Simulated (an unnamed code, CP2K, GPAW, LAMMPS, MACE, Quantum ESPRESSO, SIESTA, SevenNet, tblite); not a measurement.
# Glassy 83P2O5-8BaO-8K2O (mol %) (75 atoms) in SIESTA

How do the settings of SIESTA change the result for glassy 83P2O5-8BaO-8K2O (mol %) (75 atoms)? A plane-wave run serves as the yardstick.

Calculated with SIESTA 5.4.2; the method is named at each step.

## 1. The structure

The cell holds 75 atoms: 20 P, 1 Ba, 2 K and 52 O. Cell: a = 10.140 Å, b = 10.140 Å, c = 10.140 Å, α = 90.0°, β = 90.0°, γ = 90.0°. 75 atoms (20 P, 1 Ba, 2 K, 52 O) placed at random at 2.53 g/cm³, melted at 4000 K for 10 ps at fixed volume with the Morse and Coulomb pair potential with partial charges (Pedone, Malavasi, Menziani, Cormack and Segre, J. Phys. Chem. B 110, 11780 (2006)). Quenched from 4000 K to 300 K at 20 K/ps and fixed volume, held 10 ps at zero pressure.

The yardstick, on the same geometry:

```
method                 : Kohn-Sham DFT, PBE, SSSP efficiency 1.3.0 pseudopotentials, plane waves (Quantum ESPRESSO 7.5); sssp-pbe-1.3.0-efficiency, cutoffs 60/480 Ry, Γ point
r.m.s. force component : 1.532 eV/Å
longest force          : 8.042 eV/Å
pressure               : 3.055 GPa
time                   : 4.2 min on 4 MPI ranks of Arm Neoverse V1, shared host
CPU time               : 17 min
```

## 2. PBE, DZP, shift 0.01 Ry, mesh 500 Ry

Method: Kohn-Sham DFT, PBE, PseudoDojo 0.4.1 norm-conserving pseudopotentials (converted to PSML), numerical atomic orbitals (DZP), diagonalisation.

The .psml files are PseudoDojo norm-conserving potentials that we converted to this format, checked against plane waves on the same files for H, C, O, Si, Ge and Ca alone.

input.fdf

```
SystemLabel cell
NumberOfAtoms 75
NumberOfSpecies 4
%block ChemicalSpeciesLabel
  1 15 P
  2 56 Ba
  3 19 K
  4 8 O
%endblock ChemicalSpeciesLabel
LatticeConstant 1.0 Ang
%block LatticeVectors
  10.13964 0.00000 0.00000
  0.00000 10.13964 0.00000
  0.00000 0.00000 10.13964
%endblock LatticeVectors
PAO.BasisSize DZP
PAO.EnergyShift 0.01 Ry
XC.Functional GGA
XC.Authors PBE
MeshCutoff 500 Ry
%block kgrid_Monkhorst_Pack
  1 0 0 0.0
  0 1 0 0.0
  0 0 1 0.0
%endblock kgrid_Monkhorst_Pack
SolutionMethod diagon
OccupationFunction FD
ElectronicTemperature 580 K
SCF.Mixer.Method Pulay
SCF.Mixer.Weight 0.15
SCF.Mixer.History 8
SCF.Mix Hamiltonian
MaxSCFIterations 300
SCF.DM.Tolerance 1e-04
SCF.H.Tolerance 1.0e-3 eV
WriteForces T
Write.HirshfeldPop T
Write.VoronoiPop T
Write.DM F
Write.H F
XML.Write F
AtomicCoordinatesFormat Fractional
%block AtomicCoordinatesAndAtomicSpecies
  0.08868 0.61468 0.60758 1
  0.64453 0.10843 0.87626 1
  0.27822 0.12003 0.08374 1
  0.81104 0.59114 0.48666 1
  0.46270 0.53048 0.25459 1
  0.30271 0.41090 0.01848 1
  0.49650 0.77384 0.80287 1
  0.46810 0.47510 0.76448 1
  0.99168 0.78222 0.84082 1
  0.65682 0.83184 0.54966 1
  0.66804 0.34139 0.39520 1
  0.75388 0.12157 0.59809 1
  0.74684 0.47453 0.89468 1
  0.24651 0.95363 0.83154 1
  0.83887 0.86753 0.20434 1
  0.93258 0.37509 0.21550 1
  0.03550 0.64021 0.10338 1
  0.90335 0.12315 0.03957 1
  0.51796 0.10751 0.27302 1
  0.57137 0.76111 0.09332 1
  0.28164 0.83193 0.35464 2
  0.20532 0.23404 0.48942 3
  0.07526 0.27198 0.74223 3
  0.82562 0.60407 0.34184 4
  0.94363 0.76046 0.15739 4
  0.61227 0.46816 0.81805 4
  0.38005 0.44332 0.89236 4
  0.39437 0.45045 0.14202 4
  0.70490 0.44692 0.03250 4
  0.57602 0.81405 0.68227 4
  0.02079 0.69060 0.96121 4
  0.76772 0.12748 0.96781 4
  0.78098 0.61904 0.87665 4
  0.16071 0.72033 0.53562 4
  0.68891 0.14191 0.73335 4
  0.02351 0.11256 0.95790 4
  0.41837 0.12868 0.15860 4
  0.56145 0.24165 0.32974 4
  0.54339 0.20935 0.91807 4
  0.44132 0.03789 0.38286 4
  0.56499 0.79518 0.44407 4
  0.70725 0.97721 0.56267 4
  0.17277 0.48580 0.00783 4
  0.91684 0.25006 0.12265 4
  0.36017 0.84862 0.80485 4
  0.26561 0.26426 0.03863 4
  0.46252 0.85877 0.13339 4
  0.54383 0.73936 0.94721 4
  0.45197 0.63130 0.75486 4
  0.11915 0.87180 0.84756 4
  0.02195 0.69010 0.72409 4
  0.58939 0.96916 0.87349 4
  0.88668 0.99553 0.12460 4
  0.89770 0.12975 0.60801 4
  0.17966 0.08008 0.18306 4
  0.52823 0.64169 0.17466 4
[... 15 atom lines left out ...]
  0.83738 0.87807 0.34717 4
  0.04734 0.36313 0.30922 4
  0.16316 0.67647 0.16614 4
  0.64362 0.04617 0.22398 4
%endblock AtomicCoordinatesAndAtomicSpecies
```

The run is started by

```
$ OMP_NUM_THREADS=1 mpirun -np 2 siesta < input.fdf > output.txt
```

Output:

```text
Version         : 5.4.2
reinit: System Name:
reinit: System Label: cell
initatom: Reading input for the pseudopotentials and atomic orbitals ----------
Species number:   1 Atomic number:   15 Label: P
Species number:   2 Atomic number:   56 Label: Ba
Species number:   3 Atomic number:   19 Label: K
Species number:   4 Atomic number:    8 Label: O
Ground state valence configuration (from tables):   3s02  3p03  3d00  4f00
Ground state valence configuration (from tables):   6s02  6p00  5d00  4f00
Ground state valence configuration (from tables):   4s01  4p00  3d00  4f00
Ground state valence configuration (from tables):   2s02  2p04  3d00  4f00
---- Processing specs for species: P
GGA--PBE XC_GGA_X_PBE--XC_GGA_C_PBE pb
---- Processing specs for species: Ba
GGA--PBE XC_GGA_X_PBE--XC_GGA_C_PBE pb
Semicore shell(s) with  8 electrons included in the valence for Ba
---- Processing specs for species: K
GGA--PBE XC_GGA_X_PBE--XC_GGA_C_PBE pb
Semicore shell(s) with  8 electrons included in the valence for K
---- Processing specs for species: O
GGA--PBE XC_GGA_X_PBE--XC_GGA_C_PBE pb
Semicore shell(s): 5s 5p
Fallback to non-perturbative polarization scheme for Ba
Please see the manual if this is not desired in principle
Semicore shell(s): 3s 3p
Fallback to non-perturbative polarization scheme for K
Please see the manual if this is not desired in principle
P pseudopotential only contains V_ls up to l=2 -- lmxkb reset.
O pseudopotential only contains V_ls up to l=2 -- lmxkb reset.
Using PAO.SplitTailNorm
%block ChemicalSpeciesLabel
    1   15 P                       # Species index, atomic number, species label
    2   56 Ba                      # Species index, atomic number, species label
    3   19 K                       # Species index, atomic number, species label
    4    8 O                       # Species index, atomic number, species label
%endblock ChemicalSpeciesLabel
%block PAO.Basis                 # Define Basis set
P                     2                    # Species label, number of l-shells
 n=3   0   2                         # n, l, Nzeta
   4.859      3.414
   1.000      1.000
 n=3   1   2 P   1                   # n, l, Nzeta, Polarization, NzetaPol
   6.081      4.321
[...]
Ba                    4                    # Species label, number of l-shells
 n=5   0   1                         # n, l, Nzeta
   3.968
   1.000
 n=6   0   2                         # n, l, Nzeta
[...]
4.677
[...]
K                     4                    # Species label, number of l-shells
[...]
n=4   1   1                         # n, l, Nzeta
  10.012
   1.000
O                     2                    # Species label, number of l-shells
 n=2   0   2                         # n, l, Nzeta
[...]
n=2   1   2 P   1                   # n, l, Nzeta, Polarization, NzetaPol
   4.300      2.782
   1.000      1.000
%endblock PAO.Basis
coor:   Atomic-coordinates input format  =     Fractional
siesta: System type = bulk
initatomlists: Number of atoms, orbitals, and projectors:     75   963  1090
siesta: ******************** Simulation parameters ****************************
Total number of electrons:   440.000000
Total ionic charge:   440.000000
 Kpoints in:            1 . Kpoints trimmed:            1
siesta: k-grid: Number of k-points = 1
siesta: k-points from Monkhorst-Pack grid
siesta: k-cutoff (effective) =     5.070 Ang
siesta: k-point supercell and displacements
siesta: k-grid:     1     0     0      0.000
siesta: k-grid:     0     1     0      0.000
siesta: k-grid:     0     0     1      0.000
                     ====================================
                        Single-point calculation
                     ====================================
outcell: Unit cell vectors (Ang):
       10.139640    0.000000    0.000000
        0.000000   10.139640    0.000000
        0.000000    0.000000   10.139640
outcell: Cell vector modules (Ang)   :   10.139640   10.139640   10.139640
outcell: Cell angles (23,13,12) (deg):     90.0000     90.0000     90.0000
outcell: Cell volume (Ang**3)        :   1042.4797
Gamma-point calculation with interaction between periodic images
Gamma-point calculation with interaction between periodic images
Some features might not work optimally:
Some features might not work optimally:
e.g. DM initialization from atomic data
e.g. DM initialization from atomic data
new_DM -- step:     1
Initializing Density Matrix...
Attempting to read DM from file... Failed...
DM filled with atomic data:
InitMesh: MESH = 144 x 144 x 144 = 2985984
InitMesh: Mesh cutoff (required, used) =   500.000   557.419 Ry
stepf: Fermi-Dirac step function
        iscf     Eharris(eV)        E_KS(eV)     FreeEng(eV)     dDmax    Ef(eV) dHmax(eV)
   scf:    1   -29153.766157   -29468.993029   -29468.993029  1.830519 -5.734667 12.724632
   scf:    2   -29551.688636   -29513.860455   -29513.860455  0.132740 -4.756392  8.743000
   scf:    3   -29548.466314   -29541.515727   -29541.528191  0.189367 -3.739423  2.349404
[...]
scf:   26   -29543.257804   -29543.257704   -29543.341946  0.000221 -3.895040  0.000818
   scf:   27   -29543.257688   -29543.257696   -29543.341946  0.000019 -3.895026  0.000400
SCF Convergence by DM+H criterion
max |DM_out - DM_in|         :     0.0000190186
max |H_out - H_in|      (eV) :     0.0003998449
SCF cycle converged after 27 iterations
Using DM_out to compute the final energy and forces
siesta: E_KS(eV) =           -29543.2577
siesta: E_KS - E_eggbox =    -29543.2577
siesta: Atomic forces (eV/Ang):
     1    1.672846   -0.572569   -0.276855
     2   -5.689631    0.139254    2.490261
     3    1.523225   -1.580531    4.581700
[...]
74    0.348129   -0.422280    0.369691
    75   -0.030834    0.349247   -0.307350
----------------------------------------
   Tot    0.008740   -0.000543   -0.012367
----------------------------------------
   Max    6.765014
   Res    1.659637    sqrt( Sum f_i^2 / 3N )
----------------------------------------
   Max    6.765014    constrained
Stress tensor Voigt[x,y,z,yz,xz,xy] (kbar):      -26.90      -47.85      -89.59        0.32        7.84        7.61
(Free)E + p*V (eV/cell)   -29507.6987
Target enthalpy (eV/cell)   -29543.3419
siesta: Program's energy decomposition (eV):
siesta: Ebs     =     -6679.670433
siesta: Eions   =     45545.926669
siesta: Ena     =      8235.546755
siesta: Ekin    =     18365.895865
siesta: Enl     =     -3057.873310
siesta: DEna    =        97.025579
siesta: DUscf   =        38.868251
siesta: Ex      =     -7142.834513
siesta: Ec      =      -533.959654
siesta: Exc     =     -7676.794167
siesta: Eharris =    -29543.257688
siesta: Etot    =    -29543.257696
siesta: FreeEng =    -29543.341946
siesta: Final energy (eV):
siesta:  Band Struct. =   -6679.670433
siesta:       Kinetic =   18365.895865
siesta:       Hartree =   12060.704643
siesta:         Exch. =   -7142.834513
siesta:         Corr. =    -533.959654
siesta:   Exch.-corr. =   -7676.794167
siesta:  Ion-electron =  -40726.221021
siesta:       Ion-ion =  -11566.843016
siesta:         Total =  -29543.257696
siesta:         Fermi =      -3.895026
siesta: Stress tensor (static) (eV/Ang**3):
siesta:    -0.016790    0.004751    0.004891
siesta:     0.004751   -0.029867    0.000197
siesta:     0.004891    0.000197   -0.055915
siesta: Cell volume =       1042.479703 Ang**3
siesta: Pressure (static):
siesta:                Solid            Molecule  Units
siesta:           0.00037239          0.00060080  Ry/Bohr**3
siesta:           0.03419086          0.05516335  eV/Ang**3
siesta:          54.77980281         88.38142494  kBar
    Orbital volume contribution        =          25.847327 eV
    (Free)E + p_basis*V_orbitals       =      -29517.494619 eV
    (Free)Eharris+ p_basis*V_orbitals  =      -29517.494611 eV
Hirshfeld Atomic Populations:
Atom #   charge [q] valence [e]  Species
     1     0.403973    4.596027  P
     2     0.361486    4.638514  P
     3     0.501874    4.498126  P
[...]
21     0.624862    9.375138  Ba
    22     0.399308    8.600692  K
    23     0.250875    8.749125  K
    24    -0.348495    6.348495  O
    25    -0.162675    6.162675  O
    26    -0.152774    6.152774  O
[...]
--------------------
 Total     0.000002
Voronoi Atomic Populations:
Atom #   charge [q] valence [e]  Species
[...]
19     0.500702    4.499298  P
    20     0.608741    4.391259  P
    21     0.402033    9.597967  Ba
    22     0.344958    8.655042  K
    23     0.223791    8.776209  K
[...]
74    -0.328067    6.328067  O
    75    -0.446218    6.446218  O
--------------------
 Total     0.000002
```

Hardware: 2 MPI ranks of Arm Neoverse V1, shared host.

Banners, paths, timers and routine set-up lines are dropped from the logs unmarked, and long logs keep their key lines alone; longer cuts are marked.

Against the reference:

| Quantity | Value |
| --- | --- |
| r.m.s. force component | 1.66 eV/Å |
| r.m.s. difference of force components | 268.7 meV/Å |
| longest difference of force vectors | 772.5 meV/Å |
| force difference over r.m.s. force | 17.54 % |
| slope of forces against the reference's | 1.071 |
| correlation of force components | 0.989 |
| pressure | 5.478 GPa |
| pressure difference | 2.423 GPa |

Length of the force difference by element (eV/Å):

```csv
element,atoms,mean,most
Ba,1,0.52,0.52
K,2,0.36,0.37
O,52,0.40,0.73
P,20,0.48,0.77
```

The surroundings of O71, which has 3 bonded neighbours where the commonest count for O is 2, nearest first, numbered as they follow in the input and with coordinates relative to it.

```csv
atom,x,y,z,distance (Å),bonds,Hirshfeld charge (e),Fx,Fy,Fz (eV/Å)
O71,0.00,0.00,0.00,0.00,3,-0.28,-0.42,-0.51,0.15
P14,-0.02,-1.01,1.11,1.50,4,0.50,-0.23,2.42,-2.63
O57,0.31,-0.28,2.45,2.49,2,-0.08,1.10,-0.95,-0.18
O45,1.13,-2.08,0.84,2.51,2,-0.10,0.27,-1.00,0.32
O50,-1.32,-1.84,1.27,2.60,2,-0.10,2.38,1.14,0.64
K23,-1.76,2.21,0.20,2.84,5,0.25,-0.97,0.17,1.34
K22,-0.44,1.83,-2.36,3.02,2,0.40,0.62,0.14,-0.97
O36,-2.29,0.60,2.39,3.36,2,-0.31,0.58,0.02,-0.87
P3,0.30,0.67,3.66,3.74,4,0.50,1.52,-1.58,4.58
```

Forces lie 18 % from the reference's.

## 3. PBE, SZP, shift 0.01 Ry, mesh 500 Ry

Method: Kohn-Sham DFT, PBE, PseudoDojo 0.4.1 norm-conserving pseudopotentials (converted to PSML), numerical atomic orbitals (SZP), diagonalisation.

Changes to input.fdf since step 2:

```diff
@@ -15,3 +15,3 @@
 %endblock LatticeVectors
-PAO.BasisSize DZP
+PAO.BasisSize SZP
 PAO.EnergyShift 0.01 Ry
```

Output:

```text
Version         : 5.4.2
reinit: System Name:
reinit: System Label: cell
initatom: Reading input for the pseudopotentials and atomic orbitals ----------
Species number:   1 Atomic number:   15 Label: P
Species number:   2 Atomic number:   56 Label: Ba
Species number:   3 Atomic number:   19 Label: K
Species number:   4 Atomic number:    8 Label: O
[... lines left out ...]
SCF Convergence by DM+H criterion
[... lines left out ...]
SCF cycle converged after 21 iterations
[... lines left out ...]
   Max    8.144347
[... lines left out ...]
   Max    8.144347    constrained
Stress tensor Voigt[x,y,z,yz,xz,xy] (kbar):     -121.02     -146.12     -195.61        4.07        5.63        3.39
[... lines left out ...]
siesta: FreeEng =    -29494.708213
[... lines left out ...]
siesta:         Fermi =      -4.150750
[... lines left out ...]
siesta:         154.24711824        203.44054919  kBar
[... lines left out ...]
    (Free)E + p_basis*V_orbitals       =      -29473.096373 eV
    (Free)Eharris+ p_basis*V_orbitals  =      -29473.096375 eV
Hirshfeld Atomic Populations:
Atom #   charge [q] valence [e]  Species
     1     0.400804    4.599196  P
     2     0.362226    4.637774  P
     3     0.511613    4.488387  P
[...]
21     0.657903    9.342097  Ba
    22     0.401400    8.598600  K
    23     0.250276    8.749724  K
    24    -0.336324    6.336324  O
    25    -0.182691    6.182691  O
    26    -0.172122    6.172122  O
[...]
--------------------
 Total    -0.000003
Voronoi Atomic Populations:
Atom #   charge [q] valence [e]  Species
[...]
19     0.588892    4.411108  P
    20     0.726959    4.273041  P
    21     0.404260    9.595740  Ba
    22     0.341849    8.658151  K
    23     0.223918    8.776082  K
[...]
74    -0.327339    6.327339  O
    75    -0.453517    6.453517  O
--------------------
 Total    -0.000003
```

Hardware: 2 MPI ranks.

Compared with the plane-wave run:

* r.m.s. force component: 2.063 eV/Å
* r.m.s. difference of force components: 835 meV/Å
* longest difference of force vectors: 2803 meV/Å
* force difference over r.m.s. force: 54.51 %
* slope of forces against the reference's: 1.258
* correlation of force components: 0.9342
* pressure: 15.42 GPa
* pressure difference: 12.37 GPa

This is a coarse setting, run to see what it loses.

Against the first run (18 %), the force difference from the reference is 55 %, with 672 basis functions against 963: the smaller basis costs accuracy.

(Continued in part 2 of 2.)

[Also dropped from logs without a mark: logging warnings of Python, and SIESTA's first energy breakdown and zero terms.]

[Logs are printed without paths, hosts, clocks, repeated set-up lines and the standing remarks that a program may print on its own settings, such as how far it seeks lower states.]

[Hosts, paths, dates, database ids (printed as entryN), source tags and the programs' standing remarks are cut or masked in the printed files.]
